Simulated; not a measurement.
# NaFeN (P6_3mc): converging the G0W0 gap

Aim: see how the G0W0 gap of NaFeN (P6_3mc) on PBE moves with empty bands and screening cutoff, and what each rung costs.

Method: G0W0 on PBE, plane waves, PAW; PAW set soft_1.

In doubt: one-shot GW on d or f shells is unsure, so the values of those runs are not to be relied on.

**1. The structure**

Symmetry: P6_3mc, No. 186, hexagonal system. Conventional cell: a = 2.979 Å, b = 2.979 Å, c = 9.678 Å, α = 90.00°, β = 90.00°, γ = 120.00°. Nearest to Na lie 4 N at 2.55 to 2.95 Å and 3 Fe at 2.91 Å and 6 Na at 2.98 Å. Fe has 3 N at 1.78 Å nearest. Nearest to N lie 3 Fe at 1.78 Å and 4 Na at 2.55 to 2.95 Å. Farther neighbours and most contacts between anions are not listed.

As a file:

```
Na Fe N
1.0
     2.97920    0.00000    0.00000
    -1.48960    2.58006    0.00000
     0.00000    0.00000    9.67759
Na Fe N
2 2 2
Cartesian
  1.4896 0.8600 7.3616
  0.0000 1.7200 2.5229
  0.0000 0.0000 5.0146
  0.0000 0.0000 0.1758
  0.0000 1.7200 5.4754
  1.4896 0.8600 0.6366
```

The cell and positions are those that the Materials Project relaxed with its own functionals (PBE, PBE+U or r2SCAN), kept fixed.

**2. 96 empty bands, screening to 69 eV**

G0W0 replaces the xc potential by the self-energy, built once from these orbitals. Only a window of levels is corrected, while the sums run over the empty bands that the input names. This step takes PAW set soft_1 files.

Contents of input.yaml:

```yaml
crystal:
  lattice:
    - [2.9791986867, 0.0, 0.0]
    - [-1.4895993434, 2.5800617456, 0.0]
    - [0.0, 0.0, 9.67759076]
  atoms:
    - { symbol: Na, position: [0.66666667, 0.33333333, 0.76069016] }
    - { symbol: Na, position: [0.33333333, 0.66666667, 0.26069016] }
    - { symbol: Fe, position: [0.0, 0.0, 0.51816637] }
    - { symbol: Fe, position: [0.0, 0.0, 0.01816637] }
    - { symbol: "N", position: [0.33333333, 0.66666667, 0.56578347] }
    - { symbol: "N", position: [0.66666667, 0.33333333, 0.06578347] }
kpoints:
  mp_grid: { grid: [6, 6, 2] }
hamiltonian:
  xc: pbe
  pseudopotentials: { kind: paw, paw: { folder: soft_1 } }
scf:
  occupations: { method: fixed }
gw:
  n_empty_bands: 96
  ecut_chi: 69
  qp_bands: [v2, c2]
  qp_kpoints: band_edges
  screening: { model: contour_deformation }
```

On the command line:

```bash
$ dft run input.yaml --threads 3 --pin off --max-ram 92160MiB --backend cuda --events-out ev --progress --plain --runs-dir out --devices 1 --max-vram 13GiB
```

Numbers of over 12 decimals in the logs are rounded to 6 here.

What it wrote:

```text
GPUs: using 1 of 1 available (devices: 1).
Engine: dft, x86_64-unknown-linux-gnu
Pseudopotentials: kind: paw
Pseudopotential: Na, paw, valence charge 9, recommended cutoff 420 eV (normal), soft_1/Na.paw
Pseudopotential: Fe, paw, valence charge 16, recommended cutoff 420 eV (normal), soft_1/Fe.paw
Pseudopotential: N, paw, valence charge 5, recommended cutoff 420 eV (normal), soft_1/N.paw
Functional definition: PBE
  parameter kappa = 0.804
  parameter beta = 0.066725
  exchange = pbe_x(kappa = kappa, mu = beta*pi^2/3)
  correlation = pbe_c(beta = beta)
device memory: the entry about to start is reckoned to put 1.3 GiB on a device that reports 49.5 GiB free (of which the cap on the GPU budget leaves the run 13.0 GiB)
GPU FFT provider: cuFFT
GPU libraries: cuBLAS 13.8.2, cuFFT 12.4.0, cuSOLVER 12.3.4
Crystal: 6 atoms, lattice volume = 74.387 Å³
Basis set: ecut = 420 eV, 1401 PW (Γ)
Bands: 36, of which v1, the nominal top of the filled ones, is band 30 counted from 1 (29 counted from 0)
Symmetry: 12 space group operations
Space group: P63mc (ITA 186), of the structure as read, at distance tolerance 4.2e-5 Å
k-points: 14 of 72
Non-local potential: Na, projectors of the file, l = 0: 3, l = 1: 2, l = 2: 1
Non-local potential: Fe, projectors of the file, l = 0: 3, l = 1: 2, l = 2: 3, l = 3: 1
Non-local potential: N, projectors of the file, l = 0: 2, l = 1: 2, l = 2: 1
PAW form: soft (Blöchl's): semilocal exchange-correlation on the pseudo side does not see the compensation charge
PAW one-centre angular grid: Na, 110 points (default); XC on 64 Gauss nodes
PAW one-centre angular grid: Fe, 590 points (default); XC on 64 Gauss nodes
PAW one-centre angular grid: N, 110 points (default); XC on 64 Gauss nodes
Initial density: superposition of atomic densities (chi_scale 0.1, normalization cell, long waves kept (reshape's long-wave potential 0.09 eV rms))
Initial wavefunctions: pseudopotential atomic-orbital guess
GPU buffer pool allocated for 28800 grid points (all kernels)
GPU transforms: local potential and band sums: pruned to the plane-wave sphere, on 20×20×72
Functional: x = pbe(κ = 0.804, μ = 0.219515), c = pbe(β = 0.066725)
SCF iter   1: F=—  HF=-12703.154675 eV  |F-HF|=—  |Δ(HF+E_count)|=         —  Δρ=8.00e-2  dr2=2.84e0  ethr=3.10e-3  ⟨swp⟩=4.0  Hψ=1466  notcnv=0  defer=27
preconditioner: auto → Resta (q_TF=auto, 2.632 Å⁻¹)  ε∞=5.1  [insulator: Δε(μ)=0.298 eV  Ē_g=13.390 eV  n_scr=26 (ndim 8)  ℏωp=27.2 eV  f_vac=0.000  ε∞_Penn≈5.1]
SCF iter   2: F=—  HF=-12702.767542 eV  |F-HF|=—  |Δ(HF+E_count)|=   3.87e-1  Δρ=7.51e-2  dr2=3.34e0  ethr=3.10e-3  ⟨swp⟩=2.6  Hψ=964  notcnv=0  defer=40
SCF iter   3: F=—  HF=-12702.459567 eV  |F-HF|=—  |Δ(HF+E_count)|=   3.08e-1  Δρ=3.94e-2  dr2=9.50e-1  ethr=3.10e-3  ⟨swp⟩=2.9  Hψ=919  notcnv=0  defer=36
SCF iter   4: F=—  HF=-12702.330346 eV  |F-HF|=—  |Δ(HF+E_count)|=   1.29e-1  Δρ=1.68e-2  dr2=1.72e-1  ethr=1.58e-3  ⟨swp⟩=2.0  Hψ=599  notcnv=0  defer=55
SCF iter   5: F=—  HF=-12702.304445 eV  |F-HF|=—  |Δ(HF+E_count)|=   2.59e-2  Δρ=5.04e-3  dr2=1.80e-2  ethr=2.87e-4  ⟨swp⟩=2.4  Hψ=691  notcnv=0  defer=56
SCF iter   6: F=—  HF=-12702.302903 eV  |F-HF|=—  |Δ(HF+E_count)|=   1.54e-3  Δρ=7.18e-4  dr2=4.13e-4  ethr=3.00e-5  ⟨swp⟩=2.2  Hψ=679  notcnv=0  defer=56
SCF iter   7: F=—  HF=-12702.303047 eV  |F-HF|=—  |Δ(HF+E_count)|=   1.44e-4  Δρ=2.32e-4  dr2=3.66e-5  ethr=6.88e-7  ⟨swp⟩=2.2  Hψ=693  notcnv=0  defer=53
SCF iter   8: F=—  HF=-12702.303056 eV  |F-HF|=—  |Δ(HF+E_count)|=   8.21e-6  Δρ=5.14e-5  dr2=2.58e-6  ethr=6.11e-8  ⟨swp⟩=2.0  Hψ=646  notcnv=0  defer=28
SCF iter   9: F=—  HF=-12702.303056 eV  |F-HF|=—  |Δ(HF+E_count)|=   4.08e-7  Δρ=9.90e-6  dr2=1.16e-7  ethr=4.29e-9  ⟨swp⟩=2.0  Hψ=667  notcnv=0  defer=28
SCF iter  10: F=-12702.303056 eV  HF=-12702.303056 eV  |F-HF|=4.63e-8  |Δ(HF+E_count)|=   3.28e-8  Δρ=8.97e-6  dr2=4.89e-8  ethr=1.67e-10  ⟨swp⟩=7.9  Hψ=1528  notcnv=0
SCF 1 converged in 10 iterations: F = -12702.303056 eV  dr2 = 4.89e-8
  greatest PAW one-centre occupation: 1.000 electrons in one spin orbital (limit 2), on the Fe atom at site 3 (counted from 0), in its partial waves of l = 0
device memory: the entry about to start is reckoned to put 2.0 GiB on a device that reports 46.9 GiB free (of which the cap on the GPU budget leaves the run 13.0 GiB)
NSCF: frozen V_eff on 14 k-points
the band table was solved once the SCF had ended and its energy, with any forces and stress, was formed, with the checks that follow a solve (2047 applications of the Hamiltonian). They found nothing against the state; the energy, forces and stress were not computed again (output.eigenvalues in the input reference)
device memory: the entry about to start is reckoned to put 3.0 GiB on a device that reports 46.9 GiB free (of which the cap on the GPU budget leaves the run 13.0 GiB)
NSCF: frozen V_eff on 14 k-points
G₀W₀ screening: q 1/14
[... further progress lines ...]
SCF converged after 10 iterations
Free energy (F): -12702.303056 eV
Harris-Foulkes:  -12702.303056 eV  (|F-HF|=4.63e-8)
Internal energy: -12702.303056 eV  (E = F + TS)
E sigma→0 (E₀):  -12702.303056 eV
Fermi energy:    9.924069 eV
--- Per-component energies (eV) ---
  E_band       = -1022.466327
  E_kinetic    = 1150.958735
  E_local      = -9126.428503  (includes V_loc(G=0)·N_el)
  E_nonlocal   = 1205.860807
  E_hartree    = 3582.342764
  E_xc         = -415.101898
  E_vxc        = -531.347842  (∫ρ·V_xc dr)
  E_paw        = -3604.444556  (= ΣΔE_a)
  E_vpaw       = -886.175035  (= ΣTr[D̂ρ^β])
  E_aug_tail   = -0.000395  (compensation charges beyond the density's cutoff)
  E_ewald      = -5495.490010
  E_smearing   = -0.000000  (= −TS)
  E_closure    = 0.000000  (closes the sum)
  Σ components = -12702.303056   (vs F -12702.303056, Δ=0.00e0)
--- Band table (eV; the first three rows and the last of 14) ---
  k-point 0: bands = [... 26 lower, 9.2915, 9.2915, 9.2960, 9.2960, 11.7577, 12.4722, 14.0567, 14.0567, ... 2 higher]
  k-point 1: bands = [... 26 lower, 9.2938, 9.2938, 9.2938, 9.2938, 12.0136, 12.0136, 14.0659, 14.0659, ... 2 higher]
  k-point 2: bands = [... 26 lower, 9.2290, 9.2322, 9.2779, 9.5448, 11.8944, 12.3510, 12.9117, 13.1810, ... 2 higher]
  k-point 13: bands = [... 26 lower, 9.0497, 9.0497, 9.5778, 9.5778, 10.2607, 10.2607, 11.2590, 11.2590, ... 2 higher]
--- G₀W₀: contour deformation, 8 samples at zero and on the imaginary axis and 1 off it, 72 q-points, 96 empty bands' worth ---
  eigenvalues of the whole cell's RPA ε∞ on this k-mesh (on a slab, of 1 + 4πα/V) = 6.0337, 33.9743, 33.9743; static W/v taken at q = 0 is 0.026655
  bands read: the sum over 126 bands ends inside a degenerate multiplet in 2 slots, whose members it reads at an even weight; the widest, k=0: bands 126 to 127 (counted from 1) at 1/2 each
  gw.qp_kpoints: band_edges: 14 of 14 stored k-points solved, in 1 pass; an edge of the gap read off the rows below is read off those points alone
  `?` marks the rows in doubt; gw_qp.tsv's column doubts and the gw_qp event give each row's grounds
    ik  band        ε_KS         Σx   Σc(E_QP)       V_xc       Z   E_QP_lin       E_QP  E_QP is
     0    29      9.2960   -34.4780     5.0391   -30.3167  0.5832    10.1336    10.1739  root ?
     0    30      9.2960   -34.4780     5.0391   -30.3167  0.5832    10.1336    10.1739  root ?
     0    31     11.7577   -21.8950    -2.7310   -25.4701  0.6584    12.6064    12.6019  root
     0    32     12.4722   -13.2982    -3.9456   -17.7984  0.6650    13.0486    13.0268  root
     1    29      9.2938   -34.4654     5.0381   -30.3041  0.5828    10.1299    10.1706  root ?
     1    30      9.2938   -34.4654     5.0381   -30.3041  0.5828    10.1299    10.1706  root ?
     1    31     12.0136   -18.6657    -3.1996   -22.6242  0.6637    12.7574    12.7725  root
     1    32     12.0136   -18.6657    -3.1996   -22.6242  0.6637    12.7574    12.7725  root
     2    29      9.2779   -31.2024     4.3004   -27.6665  0.5967    10.0118    10.0425  root ?
     2    30      9.5448   -30.9226     3.9246   -27.7658  0.6120    10.2891    10.3127  root
     2    31     11.8944   -20.7018    -2.8779   -24.3716  0.6594    12.6779    12.6863  root
     2    32     12.3510   -15.8152    -4.0082   -20.5593  0.6636    13.0562    13.0869  root
     3    29      9.4393   -31.1444     4.0998   -27.8149  0.6060    10.1829    10.2097  root
     3    30      9.4393   -31.1444     4.0998   -27.8149  0.6060    10.1829    10.2097  root
     3    31     12.1149   -18.1068    -3.3844   -22.2414  0.6613    12.8416    12.8652  root
     3    32     12.1149   -18.1068    -3.3844   -22.2414  0.6613    12.8416    12.8652  root
     4    29      9.3495   -25.7728     2.6760   -23.7031  0.6333     9.9391     9.9559  root
     4    30      9.6576   -26.7027     2.1460   -25.2887  0.6433    10.3740    10.3896  root
     4    31     11.1076   -22.6967    -2.8360   -26.4263  0.6379    12.0006    12.0011  root
     4    32     11.3278   -23.8248    -2.7920   -27.5528  0.6285    12.2516    12.2639  root
     5    29      9.5390   -26.7054     2.4297   -24.9730  0.6387    10.2196    10.2363  root
     5    30      9.5390   -26.7054     2.4297   -24.9730  0.6387    10.2196    10.2363  root
     5    31     11.2186   -23.4057    -2.7996   -27.1239  0.6326    12.1302    12.1371  root
     5    32     11.2186   -23.4057    -2.7996   -27.1239  0.6326    12.1302    12.1371  root
     6    29      9.3253   -34.6037     4.7590   -30.7409  0.5930    10.1872    10.2216  root ?
     6    30      9.3258   -34.5966     4.7487   -30.7429  0.5931    10.1867    10.2210  root ?
     6    31     10.7484   -22.2004    -1.8295   -24.8320  0.6470    11.5409    11.5505  root
     6    32     10.8593   -23.3526    -1.6990   -25.9112  0.6350    11.7047    11.7190  root
     7    29      9.3255   -34.6000     4.7537   -30.7419  0.5930    10.1869    10.2213  root ?
     7    30      9.3255   -34.6000     4.7537   -30.7419  0.5930    10.1869    10.2213  root ?
     7    31     10.7998   -22.7451    -1.7454   -25.3198  0.6416    11.6182    11.6291  root
     7    32     10.7998   -22.7451    -1.7454   -25.3198  0.6416    11.6182    11.6291  root
     8    29      9.5087   -27.6268     3.1978   -25.0671  0.6270    10.1290    10.1468  root
[...]
10    29      9.2263   -32.9300     4.4030   -29.3779  0.5935    10.0412    10.0773  root ?
    10    30      9.2408   -32.5926     4.3856   -29.0397  0.5956    10.0395    10.0736  root ?
[...]
11    29      9.2328   -32.7092     4.3678   -29.1821  0.5945    10.0384    10.0736  root ?
    11    30      9.2328   -32.7092     4.3678   -29.1821  0.5945    10.0384    10.0736  root ?
[...]
12    29      9.5788   -30.0279     3.7970   -26.9358  0.6204    10.2648    10.2837  root
    12    30      9.5788   -30.0279     3.7970   -26.9358  0.6204    10.2648    10.2837  root
    12    31     10.2612   -24.8198    -3.3977   -29.3543  0.6287    11.4254    11.3979  root
    12    32     10.2612   -24.8198    -3.3977   -29.3543  0.6287    11.4254    11.3979  root
    13    29      9.5778   -29.9869     3.7880   -26.9029  0.6205    10.2628    10.2817  root
    13    30      9.5778   -29.9869     3.7880   -26.9029  0.6205    10.2628    10.2817  root
    13    31     10.2607   -24.8420    -3.3888   -29.3675  0.6287    11.4249    11.3974  root
    13    32     10.2607   -24.8420    -3.3888   -29.3675  0.6287    11.4249    11.3974  root
```

Wall time 20 s (1 × NVIDIA H100 80GB HBM3 (shared by 6 runs) with 3 threads of AMD EPYC 7R13 (Zen 3), shared host); peak memory 1.1 GiB.

This step gave:

```yaml
bands_summed: 126
rpa_eps_infinity_on_this_mesh_eigenvalues: 6.034, 33.97, 33.97
plane_waves_in_the_screening_matrix: 85
q_points_in_the_mesh: 72
g0w0_gap_on_the_mesh: 0.7674 eV
k_of_the_valence_top: 0.1667, 0.1667, 0
k_of_the_conduction_bottom: 0.3333, 0.3333, -0.5
starting_gap_on_the_mesh: 0.3366 eV
z_at_the_valence_top: 0.6420
z_at_the_conduction_bottom: 0.6287
least_direct_g0w0_gap_on_the_computed_points: 1.114 eV
```

The gap on the mesh goes from 0.34 eV to 0.77 eV, a correction of +0.43 eV. Between the two edge states, bare exchange in place of the xc potential would open the gap by 6.34 eV, and correlation takes back 5.91 eV.

**3. 273 empty bands, screening to 138 eV**

Another rung: the empty bands reach about as high as the screening cutoff, so the two stay in balance.

input.yaml: that of step 2 with these lines changed.

```diff
@@ -20,4 +20,4 @@
 gw:
-  n_empty_bands: 96
-  ecut_chi: 69
+  n_empty_bands: 273
+  ecut_chi: 138
   qp_bands: [v2, c2]
```

What it wrote:

```text
GPUs: using 1 of 1 available (devices: 1).
[...]
GPU FFT provider: cuFFT
GPU libraries: cuBLAS 13.8.2, cuFFT 12.4.0, cuSOLVER 12.3.4
Crystal: 6 atoms, lattice volume = 74.387 Å³
Basis set: ecut = 420 eV, 1401 PW (Γ)
Bands: 36, of which v1, the nominal top of the filled ones, is band 30 counted from 1 (29 counted from 0)
Symmetry: 12 space group operations
[...]
k-points: 14 of 72
[...]
GPU buffer pool allocated for 28800 grid points (all kernels)
[...]
SCF iter   1: F=—  HF=-12703.154675 eV  |F-HF|=—  |Δ(HF+E_count)|=         —  Δρ=8.00e-2  dr2=2.84e0  ethr=3.10e-3  ⟨swp⟩=4.0  Hψ=1466  notcnv=0  defer=27
[...]
SCF iter  10: F=-12702.303056 eV  HF=-12702.303056 eV  |F-HF|=4.63e-8  |Δ(HF+E_count)|=   3.28e-8  Δρ=8.97e-6  dr2=4.89e-8  ethr=1.67e-10  ⟨swp⟩=7.9  Hψ=1528  notcnv=0
SCF 1 converged in 10 iterations: F = -12702.303056 eV  dr2 = 4.89e-8
[...]
NSCF: frozen V_eff on 14 k-points
[...]
G₀W₀ screening: q 1/14
[... further progress lines ...]
SCF converged after 10 iterations
Free energy (F): -12702.303056 eV
[...]
Internal energy: -12702.303056 eV  (E = F + TS)
E sigma→0 (E₀):  -12702.303056 eV
Fermi energy:    9.924069 eV
[...]
--- Band table (eV; the first three rows and the last of 14) ---
  k-point 0: bands = [... 26 lower, 9.2915, 9.2915, 9.2960, 9.2960, 11.7577, 12.4722, 14.0567, 14.0567, ... 2 higher]
  k-point 1: bands = [... 26 lower, 9.2938, 9.2938, 9.2938, 9.2938, 12.0136, 12.0136, 14.0659, 14.0659, ... 2 higher]
[...]
1    29      9.2938   -34.4654     4.8651   -30.3041  0.5695     9.9676     9.9977  root ?
     1    30      9.2938   -34.4654     4.8651   -30.3041  0.5695     9.9676     9.9977  root ?
     1    31     12.0136   -18.6657    -3.4565   -22.6242  0.6564    12.5372    12.5156  root
     1    32     12.0136   -18.6657    -3.4565   -22.6242  0.6564    12.5372    12.5156  root
     2    29      9.2779   -31.2024     4.1337   -27.6665  0.5839     9.8539     9.8757  root ?
     2    30      9.5448   -30.9226     3.7342   -27.7658  0.6005    10.1070    10.1223  root
     2    31     11.8944   -20.7018    -3.1119   -24.3716  0.6495    12.4783    12.4523  root
     2    32     12.3510   -15.8152    -4.3499   -20.5593  0.6562    12.7528    12.7452  root
     3    29      9.4393   -31.1444     3.9196   -27.8149  0.5941    10.0114    10.0295  root ?
     3    30      9.4393   -31.1444     3.9196   -27.8149  0.5941    10.0114    10.0295  root ?
     3    31     12.1149   -18.1068    -3.6623   -22.2414  0.6535    12.6019    12.5872  root
[...]
6    29      9.3253   -34.6037     4.5899   -30.7409  0.5800    10.0266    10.0525  root ?
[...]
10    30      9.2408   -32.5926     4.2090   -29.0397  0.5828     9.8724     9.8969  root ?
    10    31     10.6003   -23.8736    -2.6979   -27.2022  0.6198    11.2847    11.2310  root ?
[...]
11    29      9.2328   -32.7092     4.1900   -29.1821  0.5816     9.8704     9.8958  root ?
    11    30      9.2328   -32.7092     4.1900   -29.1821  0.5816     9.8704     9.8958  root ?
[...]
13    29      9.5778   -29.9869     3.6093   -26.9029  0.6096    10.0909    10.1030  root
    13    30      9.5778   -29.9869     3.6093   -26.9029  0.6096    10.0909    10.1030  root
    13    31     10.2607   -24.8420    -3.6896   -29.3675  0.6181    11.0949    11.0967  root
    13    32     10.2607   -24.8420    -3.6896   -29.3675  0.6181    11.0949    11.0967  root
```

The job ended after 23 s (1 × NVIDIA H100 80GB HBM3 (shared by 6 runs) with 3 threads; peak memory 1.4 GiB).

This step gave:

```
bands summed                                 : 303
RPA ε∞ on this mesh (eigenvalues)            : 6.039, 33.62, 33.62
plane waves in the screening matrix          : 265
q-points in the mesh                         : 72
G0W0 gap on the mesh                         : 0.7040 eV
k of the valence top                         : 0.1667, 0.1667, 0
k of the conduction bottom                   : 0.3333, 0.3333, -0.5
starting gap on the mesh                     : 0.3366 eV
Z at the valence top                         : 0.6324
Z at the conduction bottom                   : 0.6181
least direct G0W0 gap on the computed points : 0.9914 eV
```

Against the run with 6×6×2 mesh, 96 empty bands, screening to 69 eV, PAW set soft_1 files, the gap moves by −0.06 eV.

**4. 589 empty bands, screening to 230 eV**

input.yaml: that of step 3 with these lines changed.

```diff
@@ -20,4 +20,4 @@
 gw:
-  n_empty_bands: 273
-  ecut_chi: 138
+  n_empty_bands: 589
+  ecut_chi: 230.0
   qp_bands: [v2, c2]
```

What it wrote:

```text
GPUs: using 1 of 1 available (devices: 1).
[...]
GPU FFT provider: cuFFT
GPU libraries: cuBLAS 13.8.2, cuFFT 12.4.0, cuSOLVER 12.3.4
Crystal: 6 atoms, lattice volume = 74.387 Å³
Basis set: ecut = 420 eV, 1401 PW (Γ)
Bands: 36, of which v1, the nominal top of the filled ones, is band 30 counted from 1 (29 counted from 0)
Symmetry: 12 space group operations
[...]
k-points: 14 of 72
[...]
11    32     10.6128   -24.0517    -2.7510   -27.3410  0.6091    11.1759    11.1512  root
[...]
13    29      9.5778   -29.9869     3.5161   -26.9029  0.5994    10.0008    10.0098  root ?
    13    30      9.5778   -29.9869     3.5161   -26.9029  0.5994    10.0008    10.0098  root ?
    13    31     10.2607   -24.8420    -3.8817   -29.3675  0.6093    10.9653    10.9046  root ?
    13    32     10.2607   -24.8420    -3.8817   -29.3675  0.6093    10.9653    10.9046  root ?
[key lines of the parts left out:]
SCF converged after 10 iterations
Free energy (F): -12702.303056 eV
Fermi energy:    9.924069 eV
```

The job ended after 68 s (1 × NVIDIA H100 80GB HBM3 (shared by 6 runs) with 3 threads; peak memory 2.2 GiB; 2 min of CPU time).

This step gave:

* bands summed: 619
* RPA ε∞ on this mesh (eigenvalues): 6.035, 33.30, 33.30
* plane waves in the screening matrix: 611
* G0W0 gap on the mesh: 0.6212 eV
* k of the valence top: 0.1667, 0.1667, 0
* k of the conduction bottom: 0.3333, 0.3333, -0.5
* starting gap on the mesh: 0.3366 eV
* least direct G0W0 gap on the computed points: 0.8925 eV

Against the run with 6×6×2 mesh, 273 empty bands, screening to 138 eV, PAW set soft_1 files, the gap moves by −0.08 eV.

(Continued in part 2 of 2.)

[Paths, hosts, dates, memory and timing lines, banners, echoed tables and standing remarks are left out of the program output.]

[Logs are printed without paths, hosts, clocks, repeated set-up lines and the standing remarks that a program may print on its own settings, such as how far it seeks lower states.]

[Runs of the session that timed out or met a known fault of the program may be left out.]

[Cells called generated may have been cut or substituted from an entry of the Crystallography Open Database or the Materials Project.]

[Hosts, paths, dates, database ids (printed as entryN), source tags and the programs' standing remarks are cut or masked in the printed files.]
